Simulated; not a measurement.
# H_O (−1) in a 72-atom cell of SiO2 (P3_221), part 2 of 2

Wanted: the geometry of H_O at charge −1 in SiO2 (P3_221), and the states that it brings. We take a cell of 72 host atoms with 1 O taken out and 1 H put in.

Plane-wave PAW DFT, PBEsol; relaxation and single points of a defect supercell at fixed charge in a uniform background.

So far: Starting point; Geometry, PBEsol.

### Step 2. Geometry, PBEsol (continued)

Level of this step: plane-wave PAW DFT, PBEsol; relaxation of all atoms of a defect supercell at fixed charge in a uniform background; PAW set soft_1.

Relaxation path (22 of 28):

| step | energy less that of the first step (eV) | largest force component (eV/Å) |
| --- | --- | --- |
| 1 | 0.0000 | 3.6569 |
| 2 | -2.3950 | 2.3288 |
| 4 | -4.4667 | 0.5776 |
| 5 | -4.6282 | 0.4847 |
| 6 | -4.6971 | 0.3620 |
| 7 | -4.7808 | 0.5190 |
| 9 | -4.8218 | 0.2519 |
| 10 | -4.8374 | 0.2472 |
| 11 | -4.8490 | 0.1091 |
| 13 | -4.9128 | 0.3289 |
| 14 | -4.9687 | 0.5016 |
| 15 | -5.0664 | 0.7130 |
| 16 | -5.2511 | 1.0686 |
| 18 | -5.6378 | 0.8158 |
| 19 | -5.7688 | 0.5188 |
| 20 | -5.8762 | 0.3347 |
| 22 | -5.9350 | 0.1486 |
| 23 | -5.9374 | 0.1049 |
| 24 | -5.9292 | 0.2796 |
| 25 | -5.9420 | 0.1342 |
| 27 | -5.9449 | 0.0274 |
| 28 | -5.9452 | 0.0122 |

Relaxation step 24 was tried and not accepted.

The atoms that moved most (Å, from the sites as typed, ahead of the random displacement, the mean shift of all atoms taken out):

```
atom      dx      dy      dz  length
  H5   0.534   1.461  -0.175   1.566
Si21   0.419  -0.050   0.304   0.520
 O25   0.080  -0.301   0.301   0.434
  O4   0.236  -0.040   0.191   0.306
Si11  -0.153   0.089  -0.207   0.273
 O23   0.049  -0.206  -0.134   0.250
 O51  -0.208  -0.052  -0.117   0.244
 O44  -0.021   0.154   0.170   0.231
```

The largest force component ends at 0.0122 eV/Å, within the tolerance of 0.02 eV/Å. The energy fell by 5.95 eV, counted from the randomly displaced start.

Neighbours of H5 at the end:

```
atom  distance (Å)
Si21         1.541
 O27         2.321
 O25         2.340
 O35         2.613
 O61         2.617
 O69         2.677
 O58         2.824
Si11         2.837
```

Among the bonds that opened: H5–Si11 1.62 to 2.84 Å.

Among the atoms that came to bonding distance: Si11–Si21 2.45 Å (from 3.08).

### Step 3. Single point

The relaxed structure is kept and the sampling changed to a 2×2×2 shifted mesh. This run also reports how far each state near the gap is spread.

The sampling is now a 2×2×2 shifted mesh.

The input, qm1.point/input.yaml:

```yaml
crystal:
  checkpoint: "../qm1.relax.run"
  host: checkpoint
total_charge: -1
basis:
  ecutwfc: 420
  xc_grid: 2
hamiltonian:
  xc: pbesol
  pseudopotentials: { kind: paw, paw: { folder: soft_1 }, xc_functional: pbe }
kpoints:
  mp_grid: { grid: [2, 2, 2], shift: [0.5, 0.5, 0.5] }
scf:
  occupations: { method: fermi_dirac, width: 0.01 }
  max_iter: 60
output:
  forces: true
  eigenvalues: true
  charged_corrections:
    epsilon: [2.49, 2.49, 2.52]
    static_epsilon: [4.63, 4.63, 4.85]
    defect_position: [0.293754, 0.427321, 0.440657]
  eigenstates: { localisation: true }
  populations: true
  band_densities: [{ bands: [v1, v1] }, { bands: [c1, c1] }]
  write_density: true
  write_potential: true
  volumetric_format: npy
checkpoint:
  read: "../qm1.relax.run"
  write: "../qm1.point.run"
  compress: false
  write_wavefunctions: false
  write_every: 100000
```

Run with:

```bash
$ dft run input.yaml --threads 4 --pin off --max-ram 7536MiB --backend cpu --events-out ev --progress --plain --runs-dir out
```

Numbers of over 12 decimals in the logs are rounded to 6 here.

Log:

```text
[...]
crystal.checkpoint: the structure is that of <dir>, a `relax` run, at its step 28: its result, under pbesol at a charge of -1 e; 72 atoms read, 0 with a starting moment; crystal.structure_sha256 for this input is
[...]
Crystal: 72 atoms, lattice volume = 923.038 Å³
Basis set: ecut = 420 eV, 18049 PW (Γ), exchange–correlation on 144×144×150 points (8 copies of the dense FFT grid, shifted against one another)
Bands: 262, of which v1, the nominal top of the filled ones, is band 190 counted from 1 (189 counted from 0)
Symmetry: 1 space group operations
[...]
k-points: 4 of 8 (time reversal used)
[...]
Stability of the state it starts from, as read at its close in the unpolarized treatment: not read negative (Ritz values of 1 − χ₀K, real part plus size of imaginary part, from 1.1 to 1.3, by its mixing steps under no symmetry)
[...]
iter 1 solved again at ethr=4.11e-7 eV; its pass at ethr=3.10e-3 eV (dr2=1.56e-3 eV) is discarded
[...]
SCF iter   5: F=-41364.015448 eV  HF=-41364.015448 eV  |F-HF|=1.49e-8  |Δ(HF+E_count)|=   5.91e-8  Δρ=2.15e-6  dr2=3.14e-8  ethr=2.63e-11  ⟨swp⟩=13.8  Hψ=7869  notcnv=0
SCF 1 converged in 5 iterations: F = -41364.015448 eV  dr2 = 3.14e-8
[...]
SCF converged after 5 iterations
Free energy (F): -41364.015448 eV
[...]
Internal energy: -41364.015448 eV  (E = F + TS)
E sigma→0 (E₀):  -41364.015448 eV
Fermi energy:    6.553219 eV
[...]
--- Forces (eV/Å), atoms counted from 1 ---
  atom   1  Si     0.00250292    -0.00741406     0.00371735
  atom   2  Si    -0.00158181    -0.00430565     0.00250105
  [... 1 atom left out ...]
  atom   4  O     -0.00519985     0.00692645     0.00976353
  atom   5  H      0.00535626     0.00142048    -0.01063091
  [... 1 atom left out ...]
  atom   7  O      0.00494331    -0.00874874    -0.00001366
  [... 3 atoms left out ...]
  atom  11  Si    -0.00709603     0.00423615    -0.01125877
  [... 3 atoms left out ...]
  atom  15  O     -0.00021488    -0.00363568     0.00124305
  [... 1 atom left out ...]
  atom  17  O     -0.00331185     0.00554414    -0.00192935
  [... 3 atoms left out ...]
  atom  21  Si     0.00162601    -0.00588227    -0.00346921
  [... 3 atoms left out ...]
  atom  25  O     -0.01393348     0.00540413     0.00348958
  [... 1 atom left out ...]
  atom  27  O      0.01609664     0.00482827     0.00146610
  [... 8 atoms left out ...]
  atom  36  O      0.00467830    -0.00405482     0.00472984
  [... 36 atoms left out ...]
  max |Σ_I F_I| component: 5.12e-5 eV/Å
[...]
F Makov-Payne    = n/a  (the rows are of the electrons' constant alone; dft place-levels tells what screens the charge)
[...]
--- Band table (eV) ---
[...]
[... further k-points left out ...]
--- Löwdin populations: 72 sites ---
  site symbol       q [e]
     0     Si      2.3320
     1     Si      2.3040
  [... 1 atom left out ...]
     3      O      6.7540
     4      H      1.2218
  [... 1 atom left out ...]
     6      O      6.7411
  [... 3 atoms left out ...]
    10     Si      2.7871
  [... 3 atoms left out ...]
    14      O      6.7386
  [... 1 atom left out ...]
    16      O      6.7430
  [... 3 atoms left out ...]
    20     Si      2.9031
  [... 3 atoms left out ...]
    24      O      6.7400
  [... 1 atom left out ...]
    26      O      6.7461
  [... 8 atoms left out ...]
    35      O      6.7448
  [... 36 atoms left out ...]
  spilling = 0.013858 (of n_electrons = 380.000000)
--- Band densities, each state counted as filled ---
  window                                       electrons  max residual (eV)  cut levels
  bands: [v1, v1]                               2.000000             2.3e-9           0
  bands: [c1, c1]                               2.000000             1.6e-4           0
```

It took 75 s on 4 threads of Arm Neoverse V1, shared host; peak memory 4.2 GiB.

Under PBEsol at a 2×2×2 shifted mesh the largest force component on this structure is 0.02 eV/Å.

From eigenstates.tsv, first k-point; energies on the run's zero. The participation number counts the atoms that a state is spread over, of 72; bands count from 0.

```
spin  band  energy (eV)  occupation  participation  largest share on  share
both   184        2.180        2.00            9.7               O17   0.22
both   185        2.236        2.00           10.8               O25   0.24
both   186        2.396        2.00            8.0                O4   0.29
both   187        2.471        2.00            3.8                O4   0.49
both   188        2.694        2.00            9.1               O27   0.21
both   189        4.809        2.00            5.5                H5   0.34
both   190        8.714        0.00           57.9              Si11   0.04
both   191        8.833        0.00           17.4              Si11   0.15
both   192        9.315        0.00           55.1               O32   0.03
both   193        9.575        0.00           56.2               O14   0.03
both   194        9.660        0.00           59.5               O67   0.03
```

Under PBEsol at the first k-point of a 2×2×2 shifted mesh, the highest filled state is spread over 5 of 72 atoms, and the lowest empty one, 3.91 eV above it, is spread over 58 of 72 atoms.

Valence electrons by atom (Löwdin), nearest atoms first, with the excess over far atoms of the same element, which can also hold differences between inequivalent host sites (the log counts sites from 0):

```csv
atom,distance from the centre (Å),electrons,excess
Si21,1.16,2.903,0.600
Si11,1.42,2.787,0.484
H5,1.57,1.222,-
O25,2.33,6.740,-0.006
O4,2.38,6.754,0.008
O17,2.43,6.743,-0.003
O15,2.57,6.739,-0.007
O27,2.67,6.746,0.000
```

Smooth density of the highest filled band in the ab plane at fractional z = 0.441, through the centre, with atoms of H and Si and O within 0.45 Å of it.

Values in Å⁻³, 13 rows by 16 columns, each cell a mean:
```
0.00 0.00 0.00 0.00 0.00 0.00 0.00 0.00 0.00 0.00 0.00 0.00 0.00 0.00 0.00 0.00
0.00 0.00 0.00 0.00 0.00 0.00 0.00 0.00 0.00 0.00 0.00 0.00 0.00 0.00 0.00 0.00
0.00 0.00 0.00 0.00 0.00 0.00 0.00 0.00 0.00 0.00 0.00 0.00 0.00 0.00 0.00 0.00
0.00 0.00 0.00 0.00 0.01 0.00 0.01 0.03 0.03 0.01 0.00 0.00 0.00 0.00 0.00 0.00
0.00 0.00 0.02 0.03 0.04 0.02 0.15 0.28 0.08 0.01 0.00 0.00 0.00 0.00 0.00 0.00
0.00 0.01 0.08 0.03 0.01 0.09 0.34 0.25 0.03 0.00 0.00 0.00 0.00 0.00 0.00 0.00
0.00 0.01 0.00 0.01 0.01 0.02 0.03 0.01 0.00 0.00 0.00 0.00 0.00 0.00 0.00 0.00
0.00 0.00 0.01 0.08 0.13 0.07 0.01 0.00 0.00 0.00 0.00 0.00 0.00 0.00 0.00 0.00
0.00 0.00 0.05 0.19 0.22 0.09 0.01 0.00 0.00 0.00 0.00 0.00 0.00 0.00 0.00 0.00
0.00 0.01 0.05 0.08 0.04 0.01 0.00 0.00 0.00 0.00 0.00 0.00 0.00 0.00 0.00 0.00
0.00 0.00 0.01 0.01 0.00 0.00 0.00 0.00 0.00 0.00 0.00 0.00 0.00 0.00 0.00 0.00
0.00 0.00 0.00 0.01 0.00 0.00 0.00 0.00 0.00 0.00 0.00 0.00 0.00 0.00 0.00 0.00
0.00 0.00 0.01 0.01 0.00 0.00 0.00 0.00 0.00 0.00 0.00 0.00 0.00 0.00 0.00 0.00
```
Columns run along a (9.9 Å), rows up along b (9.9 Å). Atoms in or near the plane, at fractional coordinates: H at (0.43, 0.60), Si at (0.26, 0.28), O at (0.29, 0.90), O at (0.20, 0.60), O at (0.79, 0.42), O at (0.79, 0.93).

Smooth density of the lowest empty band in the ab plane at fractional z = 0.441, through the centre, with atoms of H and Si and O within 0.45 Å of it.

Ten steps, logarithmic in the rise over the least value, from '0' (0.02 × 1e-2 Å⁻³) to '9' (3.12 × 1e-2 Å⁻³), each cell a mean:
```
2233332133101222333314653012
3333322676202223333148862123
3333205874122223332058732333
3333204641333223332023234433
3333211124432223333333455433
3334444344432223344543444333
3444443233322223344431233333
4443333201222222333243123344
3332378612344322220464033444
3211699524554211101431234333
2102686356543111100012322222
2100235776532222222332110122
2112468876443333344314652012
2234678765554333444148851122
2345677655654333443068721222
2345676567764333332034234332
3345664577653333443323444332
3445543566533334445443444333
3344432233333344444421233333
3333312101233344442232123333
3321134302333333321552133333
2211465113333332202431333332
2112442223322222100112322222
2223333211112222222332110012
```
Columns run along a (9.9 Å), rows up along b (9.9 Å). Atoms in or near the plane, at fractional coordinates: H at (0.43, 0.60), Si at (0.26, 0.28), O at (0.29, 0.90), O at (0.20, 0.60), O at (0.79, 0.42), O at (0.79, 0.93).

Electrostatic potential energy in the ab plane at fractional z = 0.441, through the centre, with atoms of H and Si and O within 0.45 Å of it. With pseudopotentials it is smooth inside the atoms' cores, unlike the true potential.

Values in eV, 13 rows by 16 columns, each cell a mean:
```
 10   9   6   3 -15 -19   7  10  10   9   6   1 -24 -27   5  10
 10   9   7  -7 -29 -12   7   9  10   9   8  -4 -24  -9   6   9
 10   9   7  -3 -16  -6   6  10  10   9   6  -6 -22 -10   5   9
  9   8   3 -11 -15   1   8  10  10   8   3 -14 -16   1   8   9
 10   9  -3 -24  -9   7   6  -1   9   9   1 -20  -3   7   9   9
 10   9 -18 -23  -2   3  -3   0  10  10   5   0   5   7   9  10
 10  10   6   0  -7   1   8  10  10   9   7   3  -8 -13   7  10
 10  10   7   2   2   4   7   9  10   9   7  -6 -30 -19   7  10
 10  10   7  -4 -18 -11   5   9  10   9   7  -4 -17  -4   6  10
 10   8   0 -25 -27  -6   7  10   9   8   2 -17 -24  -3   7  10
 10   8   0 -17  -6   7   9   9   9   7   0 -18  -5   6   9  10
 10   9  -5 -20   2   8   9  10  10   9  -4 -13   4   7   9  10
 10  10   6   4   5   7   9  10  10  10   7   4   3   1   8  10
```
Columns run along a (9.9 Å; values clipped at the 3rd and 97th percentile), rows up along b (9.9 Å). Atoms in or near the plane, at fractional coordinates: H at (0.43, 0.60), Si at (0.26, 0.28), O at (0.29, 0.90), O at (0.20, 0.60), O at (0.79, 0.42), O at (0.79, 0.93).

From the caveats of place-levels on the PBEsol run of this state at a 2×2×2 shifted mesh, each cut to its opening words:

- charge −1: it parts from the run at its places by a charge that spreads by about 1.6 Å along one vector (1.5 Å or more is wide), by its potential at epsilon [2.49, 2.49, [...]
- charge −1: its displacements don't fall off away from the defect: farther atoms stand 0.071 Å off the host's places

### Step 4. What came out

| Item | Value |
| --- | --- |
| charge | −1 |
| total moment | none, the run has no spin polarisation |
| energy gained in the first finished relaxation of this state as set up | 5.95 eV, from the randomly displaced start |
| largest displacement from the ideal sites | 1.57 Å |
| neighbours of H5 | Si 1.54, O 2.32, O 2.34, O 2.61, O 2.62, O 2.68 Å |
| move of H5 off its site | 1.57 Å |
| highest filled state at the first k-point | spread over 5 of 72 atoms |
| lowest empty state at the first k-point | 3.91 eV above it, spread over 58 of 72 atoms |

**Reading.** At charge −1 the cell relaxes by 5.95 eV from its start (a figure that depends in part on that start) in its first finished relaxation; after the last one (PBEsol) atoms stand up to 1.57 Å from the ideal sites; at the first k-point the highest filled state is spread over 5 of 72 atoms and the lowest empty one lies 3.91 eV above it. place-levels (PBEsol) holds charge −1 at 0 μB, and puts (0/−1) at 3.78 eV above the valence top, with a gap of 5.72 eV. The energy fell by 5.945 eV from the randomly displaced start; against the sites as typed, H5 ends farthest off, by 1.57 Å, once the mean shift is taken out. H5 ends 1.57 Å from where it was put, so the defect's name tells the start alone. Against a neutral run at the same places, place-levels reads the difference in charge as wide (1.58 Å where it is widest against the cell, wide from 1.48 Å); the carrier so read can be that of either run. Keep in mind: PBEsol makes the gap too small and tends to spread out bound carriers.

[Logs are printed without paths, hosts, clocks, repeated set-up lines and the standing remarks that a program may print on its own settings, such as how far it seeks lower states.]

[Hosts, paths, dates, database ids (printed as entryN), source tags and the programs' standing remarks are cut or masked in the printed files.]

[A defect's name tells the site on which it was built; relaxed atoms can leave that site.]

[For some hosts the program warned that the k-mesh of the response run may be too coarse for force constants and the static dielectric constant; such warnings are not shown here.]
